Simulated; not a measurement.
**NaTaO3 (Pnma): the LDA gap against the k mesh of the density**

How far can the k mesh of the density be lowered for the gap of NaTaO3 (Pnma)?

Main program and level: unnamed code; DFT, LDA, plane waves, PAW.

**1. Set-up**

It takes space group Pnma (No. 62, orthorhombic). Conventional cell: a = 5.521 Å, b = 7.789 Å, c = 5.477 Å, α = 90.00°, β = 90.00°, γ = 90.00°. Na has 9 O at 2.42 to 2.94 Å nearest. Nearest to Ta lie 6 O at 1.98 Å. Nearest to O lie 2 Ta at 1.98 Å and 3 Na at 2.42 to 2.94 Å. O has 2 Ta at 1.98 Å and 3 Na at 2.43 to 2.74 Å nearest. Farther neighbours and most contacts between anions are not listed.

The cell and positions come from the Crystallography Open Database and are kept as given unless a step says otherwise. Spin-orbit coupling is left out unless a step names it. The default PAW set here is soft_2. Its files were made with PBE.

**2. k mesh of the density: 2×2×2**

The input, input.yaml:

```yaml
crystal:
  lattice:
    - [5.5212, 0.0, 0.0]
    - [0.0, 7.789, 0.0]
    - [0.0, 0.0, 5.4768]
  atoms:
    - { symbol: Na, position: [0.518, 0.25, 0.0023] }
    - { symbol: Na, position: [0.482, 0.75, 0.9977] }
    - { symbol: Na, position: [0.982, 0.75, 0.5023] }
    - { symbol: Na, position: [0.018, 0.25, 0.4977] }
    - { symbol: Ta, position: [0.0, 0.0, 0.0] }
    - { symbol: Ta, position: [0.0, 0.5, 0.0] }
    - { symbol: Ta, position: [0.5, 0.0, 0.5] }
    - { symbol: Ta, position: [0.5, 0.5, 0.5] }
    - { symbol: O, position: [0.9899, 0.25, 0.9384] }
    - { symbol: O, position: [0.0101, 0.75, 0.0616] }
    - { symbol: O, position: [0.5101, 0.75, 0.4384] }
    - { symbol: O, position: [0.4899, 0.25, 0.5616] }
    - { symbol: O, position: [0.2845, 0.031, 0.2143] }
    - { symbol: O, position: [0.7155, 0.531, 0.7857] }
    - { symbol: O, position: [0.2155, 0.969, 0.7143] }
    - { symbol: O, position: [0.7845, 0.469, 0.2857] }
    - { symbol: O, position: [0.7155, 0.969, 0.7857] }
    - { symbol: O, position: [0.2845, 0.469, 0.2143] }
    - { symbol: O, position: [0.7845, 0.031, 0.2857] }
    - { symbol: O, position: [0.2155, 0.531, 0.7143] }
kpoints:
  mp_grid: { grid: [2, 2, 2] }
  band_path:
    path:
      - [0.0, 0.0, 0.0]
      - [0.5, 0.0, 0.0]
      - [0.5, 0.5, 0.0]
      - [0.0, 0.5, 0.0]
      - [0.0, 0.0, 0.5]
      - [0.5, 0.0, 0.5]
      - [0.5, 0.5, 0.5]
      - [0.0, 0.5, 0.5]
    npoints: 1
hamiltonian:
  xc: lda
scf:
  occupations: { method: fixed }
  n_extra_bands: 10
output:
  eigenvalues: true
```

On the command line:

```console
dft run input.yaml --threads 24 --pin off --max-ram 82944MiB --backend cuda --events-out ev --progress --plain --runs-dir out --devices 1 --max-vram 78GiB
```

Numbers of over 12 decimals in the logs are rounded to 6 here.

What it wrote:

```text
scf.n_extra_bands = 10 over 80 filled bands (N_el = 160.0): the run solves 90 bands
GPUs: using 1 of 1 available (devices: 1).
Engine: dft, aarch64-unknown-linux-gnu
Pseudopotentials: kind: paw
Pseudopotential: Na, paw, valence charge 9, recommended cutoff 420 eV (normal), Na.paw
Pseudopotential: Ta, paw, valence charge 13, recommended cutoff 420 eV (normal), Ta.paw
Pseudopotential: O, paw, valence charge 6, recommended cutoff 420 eV (normal), O.paw
Functional definition: SPW92
  exchange = slater_x
  correlation = pw_c
device memory: the entry about to start is reckoned to put 14.1 GiB on a device that reports 180.7 GiB free (of which the cap on the GPU budget leaves the run 78.0 GiB)
GPU FFT provider: cuFFT
GPU libraries: cuBLAS 13.8.1, cuFFT 12.4.0, cuSOLVER 12.3.2
GPU matrix products: emulated (plane waves: as basis.precision tells), large ones in fixed point in workspaces of 1.00 GiB
Crystal: 20 atoms, lattice volume = 235.528 Å³
Basis set: ecut = 420 eV, 4555 PW (Γ)
Bands: 90, of which v1, the nominal top of the filled ones, is band 80 counted from 1 (79 counted from 0)
Symmetry: 8 space group operations
Space group: Pnma (ITA 62), of the structure as read, at distance tolerance 6.2e-5 Å
k-points: 8
Non-local potential: Na, projectors of the file, l = 0: 3, l = 1: 2, l = 2: 1
Non-local potential: Ta, projectors of the file, l = 0: 3, l = 1: 2, l = 2: 2, l = 3: 1
Non-local potential: O, projectors of the file, l = 0: 2, l = 1: 2, l = 2: 1
PAW form: soft (Blöchl's): semilocal exchange-correlation on the pseudo side does not see the compensation charge
PAW frozen core: Na, regenerated for the run's functional, and the local potential with it (the file was generated under x = pbe(κ = 0.804, μ = 0.219515), c = pbe(β = 0.066725))
PAW frozen core: Ta, regenerated for the run's functional, and the local potential with it (the file was generated under x = pbe(κ = 0.804, μ = 0.219515), c = pbe(β = 0.066725))
PAW frozen core: O, regenerated for the run's functional, and the local potential with it (the file was generated under x = pbe(κ = 0.804, μ = 0.219515), c = pbe(β = 0.066725))
PAW one-centre angular grid: Na, 110 points (default); XC on 64 Gauss nodes
PAW one-centre angular grid: Ta, 590 points (default); XC on 64 Gauss nodes
PAW one-centre angular grid: O, 110 points (default); XC on 64 Gauss nodes
Initial density: superposition of atomic densities (neutral atoms: chi_scale 0, normalization atom), corrected by the library's trained network
Initial wavefunctions: pseudopotential atomic-orbital guess
GPU buffer pool allocated for 86400 grid points (all kernels)
GPU transforms: local potential and band sums: pruned to the plane-wave sphere, on 40×54×40
Functional: x = slater, c = lda
SCF iter   1: F=—  HF=-51284.005425 eV  |F-HF|=—  |Δ(HF+E_count)|=         —  Δρ=1.87e-2  dr2=7.49e-1  ethr=1.77e-3  ⟨swp⟩=4.5  Hψ=2585  notcnv=0  defer=54
preconditioner: auto → Resta (q_TF=auto, 2.558 Å⁻¹)  ε∞=4.9  [insulator: Δε(μ)=2.254 eV  Ē_g=13.347 eV  n_scr=62 (ndim 8)  ℏωp=26.5 eV  f_vac=0.021  ε∞_Penn≈4.9]
SCF iter   2: F=—  HF=-51283.821444 eV  |F-HF|=—  |Δ(HF+E_count)|=   1.84e-1  Δρ=5.55e-3  dr2=3.35e-2  ethr=4.68e-4  ⟨swp⟩=2.0  Hψ=1205  notcnv=0  defer=50
SCF iter   3: F=—  HF=-51283.812452 eV  |F-HF|=—  |Δ(HF+E_count)|=   8.99e-3  Δρ=2.13e-3  dr2=6.91e-3  ethr=2.10e-5  ⟨swp⟩=2.0  Hψ=1084  notcnv=0  defer=58
SCF iter   4: F=—  HF=-51283.810862 eV  |F-HF|=—  |Δ(HF+E_count)|=   1.59e-3  Δρ=5.74e-4  dr2=6.46e-4  ethr=4.32e-6  ⟨swp⟩=2.2  Hψ=975  notcnv=0  defer=60
SCF iter   5: F=—  HF=-51283.810091 eV  |F-HF|=—  |Δ(HF+E_count)|=   7.70e-4  Δρ=2.20e-4  dr2=1.07e-4  ethr=4.04e-7  ⟨swp⟩=2.0  Hψ=1174  notcnv=0  defer=30
SCF iter   6: F=—  HF=-51283.810077 eV  |F-HF|=—  |Δ(HF+E_count)|=   1.48e-5  Δρ=8.73e-5  dr2=1.95e-5  ethr=6.71e-8  ⟨swp⟩=2.0  Hψ=1070  notcnv=0  defer=26
SCF iter   7: F=—  HF=-51283.810647 eV  |F-HF|=—  |Δ(HF+E_count)|=   5.70e-4  Δρ=2.03e-5  dr2=1.33e-6  ethr=1.22e-8  ⟨swp⟩=2.1  Hψ=980  notcnv=0  defer=26
SCF iter   8: F=-51283.810646 eV  HF=-51283.810646 eV  |F-HF|=1.26e-8  |Δ(HF+E_count)|=   3.74e-7  Δρ=2.73e-6  dr2=2.51e-8  ethr=6.25e-11  ⟨swp⟩=8.5  Hψ=2650  notcnv=0
SCF 1 converged in 8 iterations: F = -51283.810646 eV  dr2 = 2.51e-8
[...]
device memory: the entry about to start is reckoned to put 10.2 GiB on a device that reports 175.7 GiB free (of which the cap on the GPU budget leaves the run 78.0 GiB)
NSCF: frozen V_eff on 8 k-points
SCF converged after 8 iterations
Free energy (F): -51283.810646 eV
Harris-Foulkes:  -51283.810646 eV  (|F-HF|=1.26e-8)
Internal energy: -51283.810646 eV  (E = F + TS)
E sigma→0 (E₀):  -51283.810646 eV
Fermi energy:    7.526453 eV
--- Per-component energies (eV) ---
  E_band       = -1601.731819
  E_kinetic    = 4030.723195
  E_local      = -11554.393542  (includes V_loc(G=0)·N_el)
  E_nonlocal   = 1144.755371
  E_hartree    = 3992.457980
  E_xc         = -1887.830631
  E_vxc        = -2130.828363  (∫ρ·V_xc dr)
  E_paw        = -35341.599564  (= ΣΔE_a)
  E_vpaw       = -1076.924570  (= ΣTr[D̂ρ^β])
  E_aug_tail   = 0.029844  (compensation charges beyond the density's cutoff)
  E_ewald      = -11670.715527
  E_core_change = 2.762229  (= ΣΔE_core)
  E_smearing   = -0.000000  (= −TS)
  E_closure    = -0.000000  (closes the sum)
  Σ components = -51283.810646   (vs F -51283.810646, Δ=0.00e0)
--- Band table (eV; the first three rows and the last of 8) ---
  k-point 0: bands = [... 76 lower, 7.3340, 7.4066, 7.4703, 7.5265, 10.0800, 10.0810, 10.1661, 10.2408, ... 6 higher]
  k-point 1: bands = [... 76 lower, 7.0684, 7.0684, 7.2104, 7.2104, 11.5365, 11.5365, 11.5655, 11.5655, ... 6 higher]
  k-point 2: bands = [... 76 lower, 7.1071, 7.1071, 7.4640, 7.4640, 10.1837, 10.1837, 11.4555, 11.4555, ... 6 higher]
  k-point 7: bands = [... 76 lower, 7.1045, 7.1045, 7.1045, 7.1045, 11.5375, 11.5375, 11.5375, 11.5375, ... 6 higher]
```

Run time: 1.2 s. Hardware: 1 × NVIDIA GB200 (shared by 2 runs) with 24 threads of Arm Neoverse V2, shared host; peak memory 1.1 GiB.

The column dr2 measures how far the density is from self-consistency, as an energy; F and HF (Harris–Foulkes) agree once it is small.

This step gave:

```
gap                  : 2.554 eV
valence top at       : Γ
conduction bottom at : Γ
least direct gap     : 2.554 eV
```

The gap is direct, at Γ.

**3. k mesh of the density: 4×4×4 (the default)**

Edit input.yaml of step 2 so:

```diff
@@ -27,14 +27,10 @@
 kpoints:
-  mp_grid: { grid: [2, 2, 2] }
+  mp_grid: { grid: [4, 4, 4] }
   band_path:
     path:
-      - [0.0, 0.0, 0.0]
-      - [0.5, 0.0, 0.0]
-      - [0.5, 0.5, 0.0]
-      - [0.0, 0.5, 0.0]
-      - [0.0, 0.0, 0.5]
-      - [0.5, 0.0, 0.5]
-      - [0.5, 0.5, 0.5]
-      - [0.0, 0.5, 0.5]
-    npoints: 1
+      - [[0.0, 0.0, 0.0], [0.5, 0.0, 0.0], [0.5, 0.5, 0.0], [0.0, 0.5, 0.0], [0.0, 0.0, 0.0], [0.0, 0.0, 0.5], [0.5, 0.0, 0.5], [0.5, 0.5, 0.5], [0.0, 0.5, 0.5], [0.0, 0.0, 0.5]]
+      - [[0.5, 0.0, 0.0], [0.5, 0.0, 0.5]]
+      - [[0.0, 0.5, 0.0], [0.0, 0.5, 0.5]]
+      - [[0.5, 0.5, 0.0], [0.5, 0.5, 0.5]]
+    npoints: 10
 hamiltonian:
@@ -42,3 +38,3 @@
 scf:
-  occupations: { method: fixed }
+  occupations: { method: fermi_dirac, width: 0.02 }
   n_extra_bands: 10
```

What it wrote:

```text
[...]
GPUs: using 1 of 1 available (devices: 1).
[...]
GPU FFT provider: cuFFT
GPU libraries: cuBLAS 13.8.1, cuFFT 12.4.0, cuSOLVER 12.3.2
[...]
Crystal: 20 atoms, lattice volume = 235.528 Å³
Basis set: ecut = 420 eV, 4555 PW (Γ)
Bands: 90, of which v1, the nominal top of the filled ones, is band 80 counted from 1 (79 counted from 0)
Symmetry: 8 space group operations
[...]
--- Band table (eV; the first three rows and the last of 27) ---
  k-point 0: bands = [... 76 lower, 7.3158, 7.3738, 7.4426, 7.5119, 10.1026, 10.1028, 10.1904, 10.2655, ... 6 higher]
  k-point 1: bands = [... 76 lower, 7.2866, 7.3283, 7.3639, 7.4688, 10.5679, 10.6127, 10.9265, 10.9945, ... 6 higher]
  k-point 2: bands = [... 76 lower, 7.0386, 7.0386, 7.1944, 7.1944, 11.5508, 11.5508, 11.5778, 11.5778, ... 6 higher]
  k-point 26: bands = [... 76 lower, 7.0919, 7.0919, 7.0919, 7.0919, 11.5557, 11.5557, 11.5557, 11.5557, ... 6 higher]
[key lines of the parts left out:]
SCF converged after 8 iterations
Free energy (F): -51284.068298 eV
Fermi energy:    8.808134 eV
```

Elapsed: 2.7 s, on 1 × NVIDIA GB200 (shared by 2 runs) with 24 threads; peak memory 1.1 GiB; 5.9 s of CPU time.

Numbers from this step:

```
gap                  : 2.591 eV
valence top at       : Γ
conduction bottom at : Γ
least direct gap     : 2.591 eV
```

The gap is 2.591 eV, +0.037 eV from the run before at this level.

**4. k mesh of the density: 6×4×6**

input.yaml, the sections that differ from step 3:

```yaml
kpoints:
  mp_grid: { grid: [6, 4, 6] }
  band_path:
    path:
      - [0.0, 0.0, 0.0]
      - [0.5, 0.0, 0.0]
      - [0.5, 0.5, 0.0]
      - [0.0, 0.5, 0.0]
      - [0.0, 0.0, 0.5]
      - [0.5, 0.0, 0.5]
      - [0.5, 0.5, 0.5]
      - [0.0, 0.5, 0.5]
    npoints: 1
scf:
  occupations: { method: fixed }
  n_extra_bands: 10
# crystal, hamiltonian, output: as in step 3
```

What it wrote:

```text
[...]
GPUs: using 1 of 1 available (devices: 1).
[...]
GPU FFT provider: cuFFT
GPU libraries: cuBLAS 13.8.1, cuFFT 12.4.0, cuSOLVER 12.3.2
[...]
Crystal: 20 atoms, lattice volume = 235.528 Å³
Basis set: ecut = 420 eV, 4555 PW (Γ)
Bands: 90, of which v1, the nominal top of the filled ones, is band 80 counted from 1 (79 counted from 0)
Symmetry: 8 space group operations
[...]
--- Band table (eV; the first three rows and the last of 48) ---
  k-point 0: bands = [... 76 lower, 7.3155, 7.3730, 7.4420, 7.5117, 10.1030, 10.1032, 10.1908, 10.2659, ... 6 higher]
  k-point 1: bands = [... 76 lower, 7.3234, 7.3681, 7.4175, 7.5000, 10.3222, 10.3571, 10.5586, 10.6202, ... 6 higher]
  k-point 2: bands = [... 76 lower, 7.2119, 7.2481, 7.2728, 7.4099, 10.8723, 10.9177, 11.3468, 11.4211, ... 6 higher]
  k-point 47: bands = [... 76 lower, 7.0917, 7.0917, 7.0917, 7.0917, 11.5561, 11.5561, 11.5561, 11.5561, ... 6 higher]
[key lines of the parts left out:]
SCF converged after 8 iterations
Free energy (F): -51284.070252 eV
Fermi energy:    7.511717 eV
```

Elapsed: 1.7 s, on 1 × NVIDIA GB200 (shared by 2 runs) with 24 threads; peak memory 1.1 GiB.

Numbers from this step:

```yaml
gap: 2.591 eV
valence_top_at: Γ
conduction_bottom_at: Γ
least_direct_gap: 2.591 eV
```

The gap is 2.591 eV, +0.001 eV from the run before at this level.

**5. The series**

Differences are against the last row; a negative gap means that bands overlap, and a run with a band path holds that path's time. Times are wall times on 1 × NVIDIA GB200 (shared by 2 runs) with 24 threads of Arm Neoverse V2, shared host, good to a factor of about two.

```csv
k mesh of the density,gap (eV),direct gap (eV),gap error (eV),energy error (meV/atom),irreducible k,time
2×2×2,2.554,2.554,−0.038,+13.0,8,1.2 s
4×4×4,2.591,2.591,−0.001,+0.1,27,2.7 s
6×4×6,2.591,2.591,+0.000,+0.0,48,1.7 s
```

**6. What came out**

| Quantity | Value |
| --- | --- |
| 2×2×2 | 2.554 eV |
| 4×4×4 | 2.591 eV |
| 6×4×6 | 2.591 eV |

What this shows: The gap holds to 0.02 eV from 4×4×4 on. At 2×2×2 the gap is off by −0.038 eV and the energy by +13 meV/atom. The gap is read over the mesh and added points near the edges, so meshes differ mainly through the density and, for a hybrid, the exchange operator.

[Paths, hosts, dates, memory and timing lines, banners, echoed tables and standing remarks are left out of the program output.]

[Logs are printed without paths, hosts, clocks, repeated set-up lines and the standing remarks that a program may print on its own settings, such as how far it seeks lower states.]

[Runs of the session that timed out or met a known fault of the program may be left out.]

[Cells called generated may have been cut or substituted from an entry of the Crystallography Open Database or the Materials Project.]

[Hosts, paths, dates, database ids (printed as entryN), source tags and the programs' standing remarks are cut or masked in the printed files.]
